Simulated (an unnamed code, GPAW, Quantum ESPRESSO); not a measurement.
# Monolayer Al2ZnS4: surface electronic structure, part 7 of 8

Aim: the bands that angle-resolved photoemission would see on monolayer Al2ZnS4, and the vacuum level.

unnamed code, Quantum ESPRESSO 7.5 and GPAW 26.7.0; DFT, LDA, plane-wave PAW, default files, scalar-relativistic (the session's first sound run).

So far, work function, upper face (eV): step 3 (relaxing the atoms, LDA) 6.96; step 4 (layer-resolved bands, DOS and potential, LDA) 6.96; step 5 (with PBEsol) 6.76; step 7 (Quantum ESPRESSO: planar potential) 6.96.

### 9. Quantum ESPRESSO: bands

Level of this step: DFT, LDA, plane waves, ultrasoft GBRV pseudopotentials, scalar-relativistic (Quantum ESPRESSO).

The bands are solved at chosen points on the fixed potential, and their plane-wave coefficients give each state's share by layer.

File bands.in:

```
&control
  calculation = 'bands'
  prefix = 'pes'
  outdir = './tmp'
  pseudo_dir = './pp'
  verbosity = 'high'
  tefield = .true.
  dipfield = .true.
/
&system
  ibrav = 0
  nat = 7
  ntyp = 3
  ecutwfc = 40.0
  ecutrho = 200.0
  occupations = 'smearing'
  nbnd = 34
  smearing = 'fd'
  degauss = 0.00367
  edir = 3
  emaxpos = 0.98
  eopreg = 0.04
  eamp = 0.0
/
&electrons
  conv_thr = 7e-09
  mixing_beta = 0.3
  electron_maxstep = 120
  mixing_mode = 'local-TF'
  diago_full_acc = .true.
/
ATOMIC_SPECIES
S 32.0600 s_lda_v1.4.uspp.F.UPF
Zn 65.3800 zn_lda_v1.uspp.F.UPF
Al 26.9815 al_lda_v1.uspp.F.UPF
CELL_PARAMETERS angstrom
 3.688017899 0.000000000 0.000000000
 -1.844008950 3.193917190 0.000000000
 0.000000000 0.000000000 24.011671572
ATOMIC_POSITIONS crystal
S 0.666666667 0.333333333 0.676491166
Zn 0.333333333 0.666666667 0.652681893
S 0.333333333 0.666666667 0.548438848
Al 0.666666667 0.333333333 0.504315319
S -0.000000000 -0.000000000 0.446960819
Al -0.000000000 -0.000000000 0.356281220
S 0.666666667 0.333333333 0.319170686
K_POINTS crystal
48
 0.33333333 0.33333333 0.00000000 1
 0.31666667 0.31666667 0.00000000 1
 0.30000000 0.30000000 0.00000000 1
 0.28333333 0.28333333 0.00000000 1
 0.26666667 0.26666667 0.00000000 1
 0.25000000 0.25000000 0.00000000 1
 ! [... 40 more points ...]
 0.36666667 0.26666667 0.00000000 1
 0.35000000 0.30000000 0.00000000 1
```

The run is started by

```bash
OMP_NUM_THREADS=1 mpirun -n 8 pw.x -nk 8 -in bands.in > bands.out
```

The log of the run:

```text
[banner, memory and clock lines left out]
Program PWSCF v.7.5 starts

          URL

     Presently no symmetry can be used with electric field

     Atomic positions and unit cell read from directory:
     ./tmp/pes.save/

     G-vector sticks info

     bravais-lattice index     =            0
     lattice parameter (alat)  =       6.9693  a.u.
     unit-cell volume          =    1908.6912 (a.u.)^3
     number of atoms/cell      =            7
     number of atomic types    =            3
     number of electrons       =        50.00
     number of Kohn-Sham states=           34
     kinetic-energy cutoff     =      40.0000  Ry
     charge density cutoff     =     200.0000  Ry
     Exchange-correlation= SLA  PZ   NOGX NOGC
                           (   1   1   0   0   0   0   0)

     celldm(1)=   6.969344  celldm(2)=   0.000000  celldm(3)=   0.000000
     celldm(4)=   0.000000  celldm(5)=   0.000000  celldm(6)=   0.000000

     crystal axes: (cart. coord. in units of alat)
               a(1) = (   1.000000   0.000000   0.000000 )
               a(2) = (  -0.500000   0.866025   0.000000 )
               a(3) = (   0.000000   0.000000   6.510725 )

     reciprocal axes: (cart. coord. in units 2 pi/alat)
               b(1) = (  1.000000  0.577350 -0.000000 )
               b(2) = (  0.000000  1.154701  0.000000 )
               b(3) = (  0.000000 -0.000000  0.153593 )

     PseudoPot. # 1 for S  read from file:
     ./pp/s_lda_v1.4.uspp.F.UPF
     Pseudo is Ultrasoft + core correction, Zval =  6.0
     Generated by new atomic code, or converted to UPF format
     Using radial grid of  907 points,  6 beta functions with:
                l(1) =   0
                l(2) =   0
                l(3) =   1
                l(4) =   1
                l(5) =   2
                l(6) =   2
     Q(r) pseudized with  8 coefficients,  rinner =    1.300   1.300   1.300
                                                       1.300   1.300

     PseudoPot. # 2 for Zn read from file:
     ./pp/zn_lda_v1.uspp.F.UPF
     Pseudo is Ultrasoft, Zval = 20.0
     Generated by new atomic code, or converted to UPF format
     Using radial grid of  943 points,  6 beta functions with:
                l(1) =   0
                l(2) =   0
                l(3) =   1
                l(4) =   1
                l(5) =   2
                l(6) =   2
     Q(r) pseudized with  8 coefficients,  rinner =    1.100   1.100   1.100
                                                       1.100   1.100

     PseudoPot. # 3 for Al read from file:
     ./pp/al_lda_v1.uspp.F.UPF
     Pseudo is Ultrasoft + core correction, Zval =  3.0
     Generated by new atomic code, or converted to UPF format
     Using radial grid of  893 points,  3 beta functions with:
                l(1) =   0
                l(2) =   1
                l(3) =   2
     Q(r) pseudized with  8 coefficients,  rinner =    0.900   0.900   0.900
                                                       0.900   0.900

     atomic species   valence    mass     pseudopotential
     S                 6.00    32.06000     S ( 1.00)
     Zn               20.00    65.38000     Zn( 1.00)
     Al                3.00    26.98150     Al( 1.00)

     No symmetry found

                                    s                        frac. trans.

      isym =  1     identity

 cryst.   s( 1) = (     1          0          0      )
                  (     0          1          0      )
                  (     0          0          1      )

 cart.    s( 1) = (  1.0000000 -0.0000000  0.0000000 )
                  (  0.0000000  1.0000000  0.0000000 )
                  (  0.0000000  0.0000000  1.0000000 )

   Cartesian axes

     site n.     atom                  positions (alat units)
         1        S      tau(   1) = (   0.5000000   0.2886751   4.4044482  )
         2        Zn     tau(   2) = (  -0.0000000   0.5773503   4.2494325  )
         3        S      tau(   3) = (  -0.0000000   0.5773503   3.5707347  )
         4        Al     tau(   4) = (   0.5000000   0.2886751   3.2834585  )
         5        S      tau(   5) = (   0.0000000   0.0000000   2.9100391  )
         6        Al     tau(   6) = (   0.0000000   0.0000000   2.3196492  )
         7        S      tau(   7) = (   0.5000000   0.2886751   2.0780327  )

   Crystallographic axes

     site n.     atom                  positions (cryst. coord.)
         1        S      tau(   1) = (  0.6666667  0.3333333  0.6764912  )
         2        Zn     tau(   2) = (  0.3333333  0.6666667  0.6526819  )
         3        S      tau(   3) = (  0.3333333  0.6666667  0.5484388  )
         4        Al     tau(   4) = (  0.6666667  0.3333333  0.5043153  )
         5        S      tau(   5) = (  0.0000000  0.0000000  0.4469608  )
         6        Al     tau(   6) = (  0.0000000  0.0000000  0.3562812  )
         7        S      tau(   7) = (  0.6666667  0.3333333  0.3191707  )

     number of k points=    48  Fermi-Dirac smearing, width (Ry)=  0.0037
                       cart. coord. in units 2pi/alat
        k(    1) = (   0.3333333   0.5773503   0.0000000), wk =   0.0416667
        k(    2) = (   0.3166667   0.5484828   0.0000000), wk =   0.0416667
        k(    3) = (   0.3000000   0.5196152   0.0000000), wk =   0.0416667
        k(    4) = (   0.2833333   0.4907477   0.0000000), wk =   0.0416667
        k(    5) = (   0.2666667   0.4618802   0.0000000), wk =   0.0416667
        k(    6) = (   0.2500000   0.4330127   0.0000000), wk =   0.0416667
        k(    7) = (   0.2333333   0.4041452   0.0000000), wk =   0.0416667
        k(    8) = (   0.2166667   0.3752777   0.0000000), wk =   0.0416667
        k(    9) = (   0.2000000   0.3464102   0.0000000), wk =   0.0416667
        k(   10) = (   0.1833333   0.3175426   0.0000000), wk =   0.0416667
        k(   11) = (   0.1666667   0.2886751   0.0000000), wk =   0.0416667
        k(   12) = (   0.1500000   0.2598076   0.0000000), wk =   0.0416667
        k(   13) = (   0.1333333   0.2309401   0.0000000), wk =   0.0416667
        k(   14) = (   0.1166667   0.2020726   0.0000000), wk =   0.0416667
        k(   15) = (   0.1000000   0.1732051   0.0000000), wk =   0.0416667
        k(   16) = (   0.0833333   0.1443376   0.0000000), wk =   0.0416667
[...]
cryst. coord.
[...]
k(   41) = (   0.4666667   0.0666667   0.0000000), wk =   0.0416667
        k(   42) = (   0.4500000   0.1000000   0.0000000), wk =   0.0416667
        k(   43) = (   0.4333333   0.1333333   0.0000000), wk =   0.0416667
        k(   44) = (   0.4166667   0.1666667   0.0000000), wk =   0.0416667
        k(   45) = (   0.4000000   0.2000000   0.0000000), wk =   0.0416667
        k(   46) = (   0.3833333   0.2333333   0.0000000), wk =   0.0416667
        k(   47) = (   0.3666667   0.2666667   0.0000000), wk =   0.0416667
        k(   48) = (   0.3500000   0.3000000   0.0000000), wk =   0.0416667

     Dense  grid:    91297 G-vectors     FFT dimensions: (  32,  32, 216)

     Smooth grid:    65061 G-vectors     FFT dimensions: (  30,  30, 192)

     The potential is recalculated from file :
     ./tmp/pes.save/charge-density

     negative rho (up, down):  4.270E-04 0.000E+00

     Adding external electric field

     Computed dipole along edir(3) :
        Elec. dipole          0.7739 Ry au,          1.9672 Debye
        Ion. dipole           0.7713 Ry au,          1.9604 Debye
        Dipole               -0.4034 Ry au,         -1.0255 Debye
        Dipole field         -0.0027 Ry au,

        Potential amp.        0.2314 Ry
        Total length         43.5605 bohr

     Starting wfcs are   37 randomized atomic wfcs

     Band Structure Calculation
     Davidson diagonalization with overlap

     Computing kpt #:     1  of     6 on this pool

     Computing kpt #:     2  of     6 on this pool
     c_bands:  1 eigenvalues not converged

     Computing kpt #:     3  of     6 on this pool

     Computing kpt #:     4  of     6 on this pool

     Computing kpt #:     5  of     6 on this pool

     Computing kpt #:     6  of     6 on this pool

     ethr =  1.40E-11,  avg # of iterations = 91.7

     End of band structure calculation

          k = 0.3333 0.5774 0.0000 (  8187 PWs)   bands (ev):

  -123.6065 -78.2478 -78.2299 -78.2299 -14.0327 -13.3643 -12.6704 -10.9529
    -7.6878  -6.9728  -6.4970  -5.8527  -5.7684  -5.6816  -5.5896  -5.5091
    -5.1775  -4.9898  -4.4732  -3.9686  -3.3960  -3.3570  -2.4069  -1.8534
     0.0480   2.3006   2.6916   3.0415   4.8050   5.2616   5.5105   5.5619
     5.7959   6.8104

          k = 0.3167 0.5485 0.0000 (  8155 PWs)   bands (ev):

  -123.6065 -78.2478 -78.2299 -78.2299 -14.0398 -13.3714 -12.6715 -10.9570
    -7.6970  -6.9641  -6.4662  -5.8516  -5.7677  -5.6831  -5.5922  -5.5125
    -5.1878  -4.9753  -4.4650  -3.9537  -3.4586  -3.2829  -2.3822  -1.8527
     0.0469   2.2793   2.6856   3.0637   4.6952   5.2662   5.3744   5.6203
     5.8349   6.7290

          k = 0.3000 0.5196 0.0000 (  8179 PWs)   bands (ev):

  -123.6065 -78.2478 -78.2299 -78.2299 -14.0626 -13.3945 -12.6741 -10.9705
    -7.7122  -6.9362  -6.3794  -5.8527  -5.7671  -5.6889  -5.5952  -5.5259
    -5.2148  -4.9372  -4.4335  -3.9068  -3.5265  -3.1813  -2.3127  -1.8516
     0.0434   2.2436   2.6522   3.1232   4.5227   5.1053   5.2742   5.6646
     5.8340   6.5113

          k = 0.2833 0.4907 0.0000 (  8191 PWs)   bands (ev):

  -123.6065 -78.2478 -78.2299 -78.2299 -14.1026 -13.4352 -12.6780 -10.9943
    -7.7160  -6.8853  -6.2501  -5.8582  -5.7703  -5.6991  -5.5953  -5.5444
    -5.2520  -4.8884  -4.3669  -3.8445  -3.5658  -3.0734  -2.2086  -1.8481
     0.0374   2.2131   2.6075   3.1808   4.3775   4.8844   5.1748   5.6892
     5.7653   6.2765

          k = 0.2667 0.4619 0.0000 (  8187 PWs)   bands (ev):

[...]
5.7246   6.0528

          k = 0.2500 0.4330 0.0000 (  8207 PWs)   bands (ev):

[...]
5.7135   5.8857

          k = 0.2333 0.4041 0.0000 (  8199 PWs)   bands (ev):

[...]
5.6158   5.8531

          k = 0.2167 0.3753 0.0000 (  8195 PWs)   bands (ev):

[...]
5.5310   5.8534

          k = 0.2000 0.3464 0.0000 (  8203 PWs)   bands (ev):

[...]
5.4940   5.7777

          k = 0.1833 0.3175 0.0000 (  8177 PWs)   bands (ev):

[...]
5.4575   5.6508

          k = 0.1667 0.2887 0.0000 (  8163 PWs)   bands (ev):

[...]
5.3654   5.5782

          k = 0.1500 0.2598 0.0000 (  8155 PWs)   bands (ev):

[...]
5.2633   5.5519

          k = 0.1333 0.2309 0.0000 (  8133 PWs)   bands (ev):

[...]
5.2163   5.5249

          k = 0.1167 0.2021 0.0000 (  8121 PWs)   bands (ev):

[...]
k = 0.1000 0.1732 0.0000 (  8103 PWs)   bands (ev):

[...]
k = 0.0833 0.1443 0.0000 (  8103 PWs)   bands (ev):

[...]
k = 0.4667 0.3464 0.0000 (  8153 PWs)   bands (ev):

[...]
5.6261   6.4819

          k = 0.4500 0.3753 0.0000 (  8165 PWs)   bands (ev):

[...]
5.7129   6.5672

          k = 0.4333 0.4041 0.0000 (  8185 PWs)   bands (ev):

[...]
5.8986   6.4837

          k = 0.4167 0.4330 0.0000 (  8175 PWs)   bands (ev):

[...]
6.1025   6.3513

          k = 0.4000 0.4619 0.0000 (  8177 PWs)   bands (ev):

[...]
6.1457   6.3136

          k = 0.3833 0.4907 0.0000 (  8181 PWs)   bands (ev):

[...]
6.1914   6.2796

          k = 0.3667 0.5196 0.0000 (  8181 PWs)   bands (ev):

  -123.6065 -78.2478 -78.2299 -78.2299 -14.0551 -13.3860 -12.6761 -10.9663
    -7.7416  -6.9510  -6.3822  -5.8392  -5.7609  -5.6798  -5.6097  -5.4999
    -5.1845  -4.9732  -4.4472  -3.9325  -3.5175  -3.1817  -2.3068  -1.8418
     0.0444   2.1396   2.7694   3.0428   4.2806   5.0723   5.4660   5.5927
     6.1121   6.4096

          k = 0.3500 0.5485 0.0000 (  8167 PWs)   bands (ev):

  -123.6065 -78.2478 -78.2299 -78.2299 -14.0389 -13.3703 -12.6717 -10.9565
    -7.7011  -6.9656  -6.4665  -5.8495  -5.7668  -5.6817  -5.5953  -5.5083
    -5.1832  -4.9814  -4.4659  -3.9581  -3.4556  -3.2842  -2.3812  -1.8516
     0.0470   2.2619   2.7079   3.0509   4.6345   5.3383   5.3758   5.5537
     5.9083   6.6630

     XML data file, pseudopotentials, collected wavefunctions

```

A(k,E), total over k along the path and E. Zero: Fermi level.

Ten even steps from '0' (0.1 eV⁻¹) to '9' (8.7 eV⁻¹), each cell a mean:
```
221123222233333221110000001332
222211221223232221001100012112
111111122001110000111111120111
000000000100000111001111101100
000000000012221000100000010000
000000000124442100011100110000
111111112110001112101122211111
000000122321112322332111000000
000001101000000010000111100000
000011010000000001000000011000
122221100112221112310000001221
122111223323432100023333321221
000122332234344432100000011100
222122100221112123432100000122
223221122212321210134333333322
222221123222122233211333321122
221222222322222321233333333222
443213332111111122222223444444
888998776655555567666666668888
334545554444444444665544444433
221121000000000000012100000122
221000111121112111100111122222
```
Columns: k along the path (Å⁻¹) from 0 to 2.69; rows upwards: E (eV) from -7.7 to 2.65.

Peaks of A(k,E) at the labelled points: for each region the eleven nearest the zero at most, each over 6 % of that point's highest, and the highest may be left out; weight and spread sum the levels within three half widths or 0.3 eV, so near peaks share levels. Peaks of the spectral function, the first 40 of 111 rows:

```csv
point,weight on,E (eV),A (1/eV),weight near the peak,rms spread of levels (eV)
K,total,-5.7,5.296,2,0.094
K,total,-5.52,5.059,2,0.094
K,total,-5,4.374,1,0
K,total,-4.5,4.312,1,0
K,total,-3.9,7.688,2,0.019
K,total,-2.94,4.125,1,0
K,total,-2.38,4.118,1,0
K,total,-0.48,4.013,1,0
K,total,1.78,4.187,1,0
K,total,2.16,4.326,1,0
K,total,2.52,4.216,1,0
K,top,-6.1,6.546,3.018,0.118
K,top,-5.7,2.264,1.223,0.082
K,top,-5.52,4.012,1.223,0.082
K,top,-4.5,2.511,0.613,0
K,top,-3.88,0.887,0.201,0.008
K,top,-2.94,3.176,0.792,0
K,top,-2.38,1.118,0.259,0
K,top,-0.48,3.795,0.952,0
K,middle,-6.34,2.805,1.218,0.086
K,middle,-6.22,2.814,1.283,0.1
K,middle,-5.7,2.294,0.589,0.057
K,middle,-5,2.02,0.48,0
K,middle,-4.5,1.329,0.3,0
K,middle,-3.9,3.585,0.938,0.019
K,middle,-2.94,0.744,0.168,0
K,middle,-2.38,2.107,0.521,0
K,middle,1.78,0.852,0.187,0
K,middle,2.16,2.437,0.595,0
K,middle,2.52,1.098,0.245,0
K,bottom,-7.02,3.682,0.919,0
K,bottom,-6.36,0.931,0.386,0.085
K,bottom,-6.22,0.973,0.416,0.104
K,bottom,-5.7,0.336,0.082,0.081
K,bottom,-5,1.685,0.414,0
K,bottom,-4.5,0.252,0.037,0
K,bottom,-3.92,2.782,0.717,0.015
K,bottom,1.78,2.899,0.714,0
K,bottom,2.16,1.084,0.209,0
K,bottom,2.52,2.901,0.712,0
```

Levels are drawn here with a half width of 0.08 eV, so heights of A(k,E) don't compare between steps with other widths.

[end of part 7 of 8]

[Logs are printed without paths, hosts, clocks, repeated set-up lines and the standing remarks that a program may print on its own settings, such as how far it seeks lower states.]

[Hosts, paths, dates, database ids (printed as entryN), source tags and the programs' standing remarks are cut or masked in the printed files.]

[Maps of the electrostatic potential energy from the unnamed code leave out the sawtooth potential of an applied field or a dipole correction, so their vacuum need not be flat; work functions include it.]
